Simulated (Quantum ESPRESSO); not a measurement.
# Strain and the band edges of KI

Wanted: volume and shear deformation potentials of KI, with elastic constants from the same runs. The cell was relaxed beforehand at this level; its volume lies 11.4 % under that of the starting entry.

Program: Quantum ESPRESSO 7.5. Level of theory: DFT LDA, scalar-relativistic, plane waves, PseudoDojo norm-conserving pseudopotentials. Results are calculated unless marked as measured.

## Step 1: The structure

It takes space group Pm-3m (No. 221, cubic). Conventional cell: a = 4.121 Å, b = 4.121 Å, c = 4.121 Å, α = 90.00°, β = 90.00°, γ = 90.00°. Nearest to K lie 8 I at 3.57 Å. I has 8 K at 3.57 Å nearest. Farther neighbours and most contacts between anions are not listed.

Structure file:

```cif
data_structure
_symmetry_space_group_name_H-M 'Pm-3m'
_symmetry_Int_Tables_number 221
_cell_length_a 4.1210
_cell_length_b 4.1210
_cell_length_c 4.1210
_cell_angle_alpha 90.000
_cell_angle_beta 90.000
_cell_angle_gamma 90.000
_cell_volume 69.99
loop_
_atom_site_label
_atom_site_type_symbol
_atom_site_symmetry_multiplicity
_atom_site_Wyckoff_symbol
_atom_site_fract_x
_atom_site_fract_y
_atom_site_fract_z
_atom_site_occupancy
K1 K 1 a 0.00000 0.00000 0.00000 1
I1 I 1 b 0.50000 0.50000 0.50000 1
```

## Step 2: Ground state

The self-consistent density of the unstrained cell, on which its band runs build.

Input file scf.in:

```
&control
   calculation = 'scf'
   prefix = 'x'
   outdir = './tmp'
   pseudo_dir = './pseudo'
   tprnfor = .true.
   tstress = .true.
/
&system
   ibrav = 0
   nat = 2
   ntyp = 2
   ecutwfc = 72.0
   occupations = 'fixed'
   nbnd = 10
/
&electrons
   conv_thr = 1.0d-12
   mixing_beta = 0.7
   electron_maxstep = 100
/
ATOMIC_SPECIES
 K      39.0983  K.upf
 I     126.9045  I.upf
CELL_PARAMETERS angstrom
     4.120998031    0.000000000    0.000000000
     0.000000000    4.120998031    0.000000000
     0.000000000    0.000000000    4.120998031
ATOMIC_POSITIONS crystal
 K      0.000000000   0.000000000   0.000000000
 I      0.500000000   0.500000000   0.500000000
K_POINTS automatic
 6 6 6 0 0 0
```

The run is started by

```
$ OMP_NUM_THREADS=1 mpirun -n 4 pw.x -nk 4 -in scf.in > scf.out
```

The program printed:

```text
Program PWSCF v.7.5

     This program is part of the open-source Quantum ESPRESSO suite
     for quantum simulation of materials; please cite
         "P. Giannozzi et al., J. Phys.:Condens. Matter 21 395502 (2009);
         "P. Giannozzi et al., J. Phys.:Condens. Matter 29 465901 (2017);
         "P. Giannozzi et al., J. Chem. Phys. 152 154105 (2020);
     in publications or presentations arising from this work. More details at

     Message from routine setup:
[...]
Total force =     0.000000     Total SCF correction =     0.000000

     Computing stress (Cartesian axis) and pressure

          total   stress  (Ry/bohr**3)                   (kbar)     P=       -0.04
  -0.00000024   0.00000000   0.00000000           -0.04        0.00        0.00
   0.00000000  -0.00000024   0.00000000            0.00       -0.04        0.00
   0.00000000   0.00000000  -0.00000024            0.00        0.00       -0.04

     Writing all to output data dir ./tmp/x.save/ :
     XML data file, charge density, pseudopotentials, collected wavefunctions

   JOB DONE.
[key lines of the parts left out:]
!    total energy              =     -86.08570374 Ry
convergence has been achieved in   9 iterations
```

The job ended after 5.9 s (4 MPI ranks of Arm Neoverse V1, shared host; peak memory 0.08 GiB).

Numbers from this step:

```
free energy                  : -1171.2557 eV
energy per atom              : -585.6278 eV
volume per atom              : 34.99 Å³
pressure                     : -0.004 GPa
gap on the ground-state mesh : 3.318 eV
```

At this level the gap is 3.32 eV on the k-mesh of the self-consistent run, which can miss the band edges.

## Step 3: Effective masses

Central differences along 13 directions give the curvature at each extremum. Two step lengths are used, which the caption names.

Input file bands.in:

```
&control
  verbosity = 'high'
   calculation = 'bands'
   prefix = 'x'
   outdir = './tmp'
   pseudo_dir = './pseudo'
/
&system
  nbnd = 16
   ibrav = 0
   nat = 2
   ntyp = 2
   ecutwfc = 72.0
   occupations = 'fixed'
/
&electrons
  diago_full_acc = .true.
  diago_thr_init = 1.0d-9
   conv_thr = 1.0d-12
   mixing_beta = 0.7
   electron_maxstep = 100
/
ATOMIC_SPECIES
 K      39.0983  K.upf
 I     126.9045  I.upf
CELL_PARAMETERS angstrom
     4.120998031    0.000000000    0.000000000
     0.000000000    4.120998031    0.000000000
     0.000000000    0.000000000    4.120998031
ATOMIC_POSITIONS crystal
 K      0.000000000   0.000000000   0.000000000
 I      0.500000000   0.500000000   0.500000000
K_POINTS crystal
 159
   0.000000000  0.000000000  0.000000000 1
   0.005247018  0.000000000  0.000000000 1
   0.000000000  0.005247018  0.000000000 1
   0.000000000  0.000000000  0.005247018 1
   0.003710202  0.003710202  0.000000000 1
   0.003710202 -0.003710202  0.000000000 1
   0.003710202  0.000000000  0.003710202 1
   0.003710202  0.000000000 -0.003710202 1
      [... 151 more points cut here ...]
```

The run is started by

```
$ OMP_NUM_THREADS=1 mpirun -n 4 pw.x -nk 4 -in bands.in > bands.out
```

The program printed:

```text
[banner, memory and clock lines left out]
Program PWSCF v.7.5

     Atomic positions and unit cell read from directory:
     ./tmp/x.save/

     Message from routine setup:
     using ibrav=0 with symmetry is DISCOURAGED, use correct ibrav instead

     G-vector sticks info

     bravais-lattice index     =            0
     lattice parameter (alat)  =       7.7876  a.u.
     unit-cell volume          =     472.2846 (a.u.)^3
     number of atoms/cell      =            2
     number of atomic types    =            2
     number of electrons       =        16.00
[...]
k = 0.0052 0.0000 0.0000 (  4945 PWs)   bands (ev):

   -25.2511  -8.9004  -8.9003  -8.9003  -7.8985   3.2870   3.2881   3.2881
[...]
k = 0.0000 0.0052 0.0000 (  4945 PWs)   bands (ev):

[...]
k = 0.0000 0.0000 0.0052 (  4945 PWs)   bands (ev):

[...]
[... levels at further points cut ...]
          k = 0.0303-0.5303-0.5303 (  4844 PWs)   bands (ev):

   -25.2334  -9.0422  -9.0386  -8.8667  -7.4207   1.6514   1.6639   3.6917
     7.3073   9.2945  10.3031  10.3279  12.8740  12.9704  13.5165  13.8019

     XML data file, pseudopotentials, collected wavefunctions
```

Wall time 43 s (4 MPI ranks); peak memory 0.08 GiB; 2.9 min of CPU time.

This step gave:

- gap: 3.318 eV
- least direct gap at the extrema: 3.527 eV

Principal masses from central differences at 0.008 and 0.03 1/Å; none where several bands meet, where no mass tensor could be fitted or where the gap at the point is too small for a parabola; 0.04 and 0.08 1/Å away from Γ, extrapolated to zero step, since the plane-wave count jumps with k. Band extrema:

```csv
band,point,k1,k2,k3,valleys in the zone,degeneracy,E - E_VBM (eV),direct gap there (eV),m1 (m_e),m2 (m_e),m3 (m_e),DOS mass of one valley (m_e),conductivity mass (m_e),non-parabolicity (1/eV)
conduction,Γ,0,0,0,1,1,3.318,3.758,0.261,0.261,0.261,0.261,0.261,-
conduction,M,0,0.5,0.5,3,1,3.527,3.527,0.404,0.404,0.646,0.472,0.461,-
valence,M,0,0.5,0.5,3,1,0,3.527,0.285,2.04,2.04,1.06,0.668,-
```

The refined gap is 3.318 eV, within a few meV of the value on the ground-state mesh. Spin–orbit coupling is left out, and with these heavy atoms it can move the edges and change the masses.

## Step 4: Ground state of the strained cell: uniform, +1 %

Uniform scaling of the cell gives the volume potentials and the stiffness against it.

The cell differs from the one that the last finished run ended in (a 4.121 → 4.162 Å, b 4.121 → 4.162 Å, c 4.121 → 4.162 Å).

scf.in: that of step 2 with these lines changed.

```diff
@@ -17,3 +17,3 @@
 &electrons
-   conv_thr = 1.0d-12
+   conv_thr = 1.0d-10
    mixing_beta = 0.7
@@ -25,5 +25,5 @@
 CELL_PARAMETERS angstrom
-     4.120998031    0.000000000    0.000000000
-     0.000000000    4.120998031    0.000000000
-     0.000000000    0.000000000    4.120998031
+     4.162208011    0.000000000    0.000000000
+     0.000000000    4.162208011    0.000000000
+     0.000000000    0.000000000    4.162208011
 ATOMIC_POSITIONS crystal
@@ -32,2 +32,2 @@
 K_POINTS automatic
- 6 6 6 0 0 0
+ 4 4 4 0 0 0
```

The run is started by

```
$ OMP_NUM_THREADS=1 mpirun -n 4 pw.x -nk 4 -in scf.in > scf.out
```

The program printed:

```text
[banner, memory and clock lines left out]
Program PWSCF v.7.5

     Message from routine setup:
     using ibrav=0 with symmetry is DISCOURAGED, use correct ibrav instead

     G-vector sticks info

     bravais-lattice index     =            0
     lattice parameter (alat)  =       7.8654  a.u.
     unit-cell volume          =     486.5953 (a.u.)^3
     number of atoms/cell      =            2
     number of atomic types    =            2
     number of electrons       =        16.00
[...]
atom    2 type  2   force =     0.00000000    0.00000000    0.00000000

     Total force =     0.000000     Total SCF correction =     0.000000

     Computing stress (Cartesian axis) and pressure

          total   stress  (Ry/bohr**3)                   (kbar)     P=       -4.35
  -0.00002956   0.00000000   0.00000000           -4.35        0.00        0.00
   0.00000000  -0.00002956   0.00000000            0.00       -4.35        0.00
   0.00000000   0.00000000  -0.00002956            0.00        0.00       -4.35

     XML data file, charge density, pseudopotentials, collected wavefunctions
[key lines of the parts left out:]
!    total energy              =     -86.08445052 Ry
convergence has been achieved in   7 iterations
```

Run time: 3.2 s. Hardware: 4 MPI ranks; peak memory 0.23 GiB; 13 s of CPU time.

A gap read on the k-mesh alone can miss the band edges.

## Step 5: Strained cell: uniform, +1 %

The levels at the band extrema in this cell.

Input file bands.in:

```
&control
  verbosity = 'high'
   calculation = 'bands'
   prefix = 'x'
   outdir = './tmp'
   pseudo_dir = './pseudo'
/
&system
  nbnd = 14
   ibrav = 0
   nat = 2
   ntyp = 2
   ecutwfc = 72.0
   occupations = 'fixed'
/
&electrons
  diago_full_acc = .true.
  diago_thr_init = 1.0d-9
   conv_thr = 1.0d-10
   mixing_beta = 0.7
   electron_maxstep = 100
/
ATOMIC_SPECIES
 K      39.0983  K.upf
 I     126.9045  I.upf
CELL_PARAMETERS angstrom
     4.162208011    0.000000000    0.000000000
     0.000000000    4.162208011    0.000000000
     0.000000000    0.000000000    4.162208011
ATOMIC_POSITIONS crystal
 K      0.000000000   0.000000000   0.000000000
 I      0.500000000   0.500000000   0.500000000
K_POINTS crystal
 7
   0.000000000  0.000000000  0.000000000 1
   0.000000000  0.500000000  0.500000000 1
   0.500000000  0.000000000  0.500000000 1
   0.500000000  0.500000000  0.000000000 1
   0.000000000  0.500000000  0.500000000 1
   0.500000000  0.000000000  0.500000000 1
   0.500000000  0.500000000  0.000000000 1
```

The run is started by

```
$ OMP_NUM_THREADS=1 mpirun -n 4 pw.x -nk 4 -in bands.in > bands.out
```

The program printed:

```text
[banner, memory and clock lines left out]
Program PWSCF v.7.5

     Atomic positions and unit cell read from directory:
     ./tmp/x.save/

     Message from routine setup:
     using ibrav=0 with symmetry is DISCOURAGED, use correct ibrav instead

     G-vector sticks info

     bravais-lattice index     =            0
     lattice parameter (alat)  =       7.8654  a.u.
     unit-cell volume          =     486.5953 (a.u.)^3
     number of atoms/cell      =            2
     number of atomic types    =            2
     number of electrons       =        16.00
[...]
k = 0.5000 0.0000 0.5000 (  5056 PWs)   bands (ev):

   -25.5406  -9.3298  -9.3298  -9.1730  -7.6440   1.4558   1.4558   3.4467
     7.0032   8.9522  10.0374  10.0374  12.6766  12.6766

          k = 0.5000 0.5000 0.0000 (  5056 PWs)   bands (ev):

   -25.5406  -9.3298  -9.3298  -9.1730  -7.6440   1.4558   1.4558   3.4467
     7.0032   8.9522  10.0374  10.0374  12.6766  12.6766

     [... levels at further points cut ...]
          k = 0.5000 0.5000 0.0000 (  5056 PWs)   bands (ev):

   -25.5406  -9.3298  -9.3298  -9.1730  -7.6440   1.4558   1.4558   3.4467
     7.0032   8.9522  10.0374  10.0374  12.6766  12.6766

     XML data file, pseudopotentials, collected wavefunctions
```

Elapsed: 2.5 s, on 4 MPI ranks; peak memory 0.23 GiB.

From the highest filled level of the list; bands 1 to 8 are filled. Levels at the listed points:

```csv
k1,k2,k3,band 6 (eV),band 7 (eV),band 8 (eV),band 9 (eV),band 10 (eV),band 11 (eV)
0,0,0,-0.4222,-0.4222,-0.4222,3.22,4.347,4.347
0,0.5,0.5,-1.991,-1.991,0,3.557,5.505,6.591
0.5,0,0.5,-1.991,-1.991,0,3.557,5.505,6.591
0.5,0.5,0,-1.991,-1.991,0,3.557,5.505,6.591
0,0.5,0.5,-1.991,-1.991,0,3.557,5.505,6.591
0.5,0,0.5,-1.991,-1.991,0,3.557,5.505,6.591
0.5,0.5,0,-1.991,-1.991,0,3.557,5.505,6.591
```

## Step 6: Ground state of the strained cell: uniform, -1 %

The same strain reversed: the difference of the two runs gives the linear term.

The cell differs from the one that the last finished run ended in (a 4.162 → 4.080 Å, b 4.162 → 4.080 Å, c 4.162 → 4.080 Å).

scf.in: that of step 4 with these lines changed.

```diff
@@ -25,5 +25,5 @@
 CELL_PARAMETERS angstrom
-     4.162208011    0.000000000    0.000000000
-     0.000000000    4.162208011    0.000000000
-     0.000000000    0.000000000    4.162208011
+     4.079788051    0.000000000    0.000000000
+     0.000000000    4.079788051    0.000000000
+     0.000000000    0.000000000    4.079788051
 ATOMIC_POSITIONS crystal
```

The run is started by

```
$ OMP_NUM_THREADS=1 mpirun -n 4 pw.x -nk 4 -in scf.in > scf.out
```

The program printed:

```text
[banner, memory and clock lines left out]
Program PWSCF v.7.5

     Message from routine setup:
     using ibrav=0 with symmetry is DISCOURAGED, use correct ibrav instead

     G-vector sticks info

     bravais-lattice index     =            0
     lattice parameter (alat)  =       7.7097  a.u.
     unit-cell volume          =     458.2573 (a.u.)^3
     number of atoms/cell      =            2
     number of atomic types    =            2
     number of electrons       =        16.00
[...]
atom    2 type  2   force =     0.00000000    0.00000000    0.00000000

     Total force =     0.000000     Total SCF correction =     0.000000

     Computing stress (Cartesian axis) and pressure

          total   stress  (Ry/bohr**3)                   (kbar)     P=        7.38
   0.00005017   0.00000000   0.00000000            7.38        0.00        0.00
   0.00000000   0.00005017   0.00000000            0.00        7.38        0.00
   0.00000000   0.00000000   0.00005017            0.00        0.00        7.38

     XML data file, charge density, pseudopotentials, collected wavefunctions
[key lines of the parts left out:]
!    total energy              =     -86.08421199 Ry
convergence has been achieved in   7 iterations
```

Run time: 3.2 s. Hardware: 4 MPI ranks; peak memory 0.23 GiB; 12 s of CPU time.

The run ends at a pressure of 0.74 GPa.

## Step 7: Strained cell: uniform, -1 %

bands.in: that of step 5 with these lines changed.

```diff
@@ -26,5 +26,5 @@
 CELL_PARAMETERS angstrom
-     4.162208011    0.000000000    0.000000000
-     0.000000000    4.162208011    0.000000000
-     0.000000000    0.000000000    4.162208011
+     4.079788051    0.000000000    0.000000000
+     0.000000000    4.079788051    0.000000000
+     0.000000000    0.000000000    4.079788051
 ATOMIC_POSITIONS crystal
```

The run is started by

```
$ OMP_NUM_THREADS=1 mpirun -n 4 pw.x -nk 4 -in bands.in > bands.out
```

The program printed:

```text
[banner, memory and clock lines left out]
Program PWSCF v.7.5

     Atomic positions and unit cell read from directory:
     ./tmp/x.save/

     Message from routine setup:
     using ibrav=0 with symmetry is DISCOURAGED, use correct ibrav instead

     G-vector sticks info

     bravais-lattice index     =            0
     lattice parameter (alat)  =       7.7097  a.u.
     unit-cell volume          =     458.2573 (a.u.)^3
     number of atoms/cell      =            2
     number of atomic types    =            2
     number of electrons       =        16.00
[...]
k = 0.5000 0.0000 0.5000 (  4684 PWs)   bands (ev):

   -24.9279  -8.7536  -8.7536  -8.5586  -7.1677   1.8791   1.8791   4.0435
     7.5168   9.5558  10.5838  10.5838  13.5857  13.5857

          k = 0.5000 0.5000 0.0000 (  4684 PWs)   bands (ev):

   -24.9279  -8.7536  -8.7536  -8.5586  -7.1677   1.8791   1.8791   4.0435
     7.5168   9.5558  10.5838  10.5838  13.5857  13.5857

     [... levels at further points cut ...]
          k = 0.5000 0.5000 0.0000 (  4684 PWs)   bands (ev):

   -24.9279  -8.7536  -8.7536  -8.5586  -7.1677   1.8791   1.8791   4.0435
     7.5168   9.5558  10.5838  10.5838  13.5857  13.5857

     XML data file, pseudopotentials, collected wavefunctions
```

Run time: 2.5 s. Hardware: 4 MPI ranks; peak memory 0.23 GiB.

From the highest filled level of the list; bands 1 to 8 are filled. Levels at the listed points:

```csv
k1,k2,k3,band 6 (eV),band 7 (eV),band 8 (eV),band 9 (eV),band 10 (eV),band 11 (eV)
0,0,0,-0.4592,-0.4592,-0.4592,3.407,4.185,4.185
0,0.5,0.5,-2.164,-2.164,0,3.473,5.512,6.54
0.5,0,0.5,-2.164,-2.164,0,3.473,5.512,6.54
0.5,0.5,0,-2.164,-2.164,0,3.473,5.512,6.54
0,0.5,0.5,-2.164,-2.164,0,3.473,5.512,6.54
0.5,0,0.5,-2.164,-2.164,0,3.473,5.512,6.54
0.5,0.5,0,-2.164,-2.164,0,3.473,5.512,6.54
```

## Step 8: Ground state of the strained cell: along z, +1 %

A stretch along z lowers the symmetry: it can split degenerate edges and shift valleys on the z axis against those on x and y.

The cell differs from the one that the last finished run ended in (a 4.080 → 4.121 Å, b 4.080 → 4.121 Å, c 4.080 → 4.162 Å).

scf.in: that of step 6 with these lines changed.

```diff
@@ -25,5 +25,5 @@
 CELL_PARAMETERS angstrom
-     4.079788051    0.000000000    0.000000000
-     0.000000000    4.079788051    0.000000000
-     0.000000000    0.000000000    4.079788051
+     4.120998031    0.000000000    0.000000000
+     0.000000000    4.120998031    0.000000000
+     0.000000000    0.000000000    4.162208011
 ATOMIC_POSITIONS crystal
```

The run is started by

```
$ OMP_NUM_THREADS=1 mpirun -n 4 pw.x -nk 4 -in scf.in > scf.out
```

The program printed:

```text
[banner, memory and clock lines left out]
Program PWSCF v.7.5

     Message from routine setup:
     using ibrav=0 with symmetry is DISCOURAGED, use correct ibrav instead

     G-vector sticks info

     bravais-lattice index     =            0
     lattice parameter (alat)  =       7.7876  a.u.
     unit-cell volume          =     477.0075 (a.u.)^3
     number of atoms/cell      =            2
     number of atomic types    =            2
     number of electrons       =        16.00
[...]
atom    2 type  2   force =     0.00000000    0.00000000    0.00000000

     Total force =     0.000000     Total SCF correction =     0.000000

     Computing stress (Cartesian axis) and pressure

          total   stress  (Ry/bohr**3)                   (kbar)     P=       -0.82
   0.00000277   0.00000000   0.00000000            0.41        0.00        0.00
   0.00000000   0.00000277   0.00000000            0.00        0.41        0.00
   0.00000000   0.00000000  -0.00002232            0.00        0.00       -3.28

     XML data file, charge density, pseudopotentials, collected wavefunctions
[key lines of the parts left out:]
!    total energy              =     -86.08457776 Ry
convergence has been achieved in   7 iterations
```

Wall time 4.8 s (4 MPI ranks); peak memory 0.23 GiB; 19 s of CPU time.

The run ends at a pressure of -0.08 GPa.

(Continued in part 2 of 2.)

[Launcher and loader lines and one remark on files are left out of these logs.]

[Logs are printed without paths, hosts, clocks, repeated set-up lines and the standing remarks that a program may print on its own settings, such as how far it seeks lower states.]

[Hosts, paths, dates, database ids (printed as entryN), source tags and the programs' standing remarks are cut or masked in the printed files.]
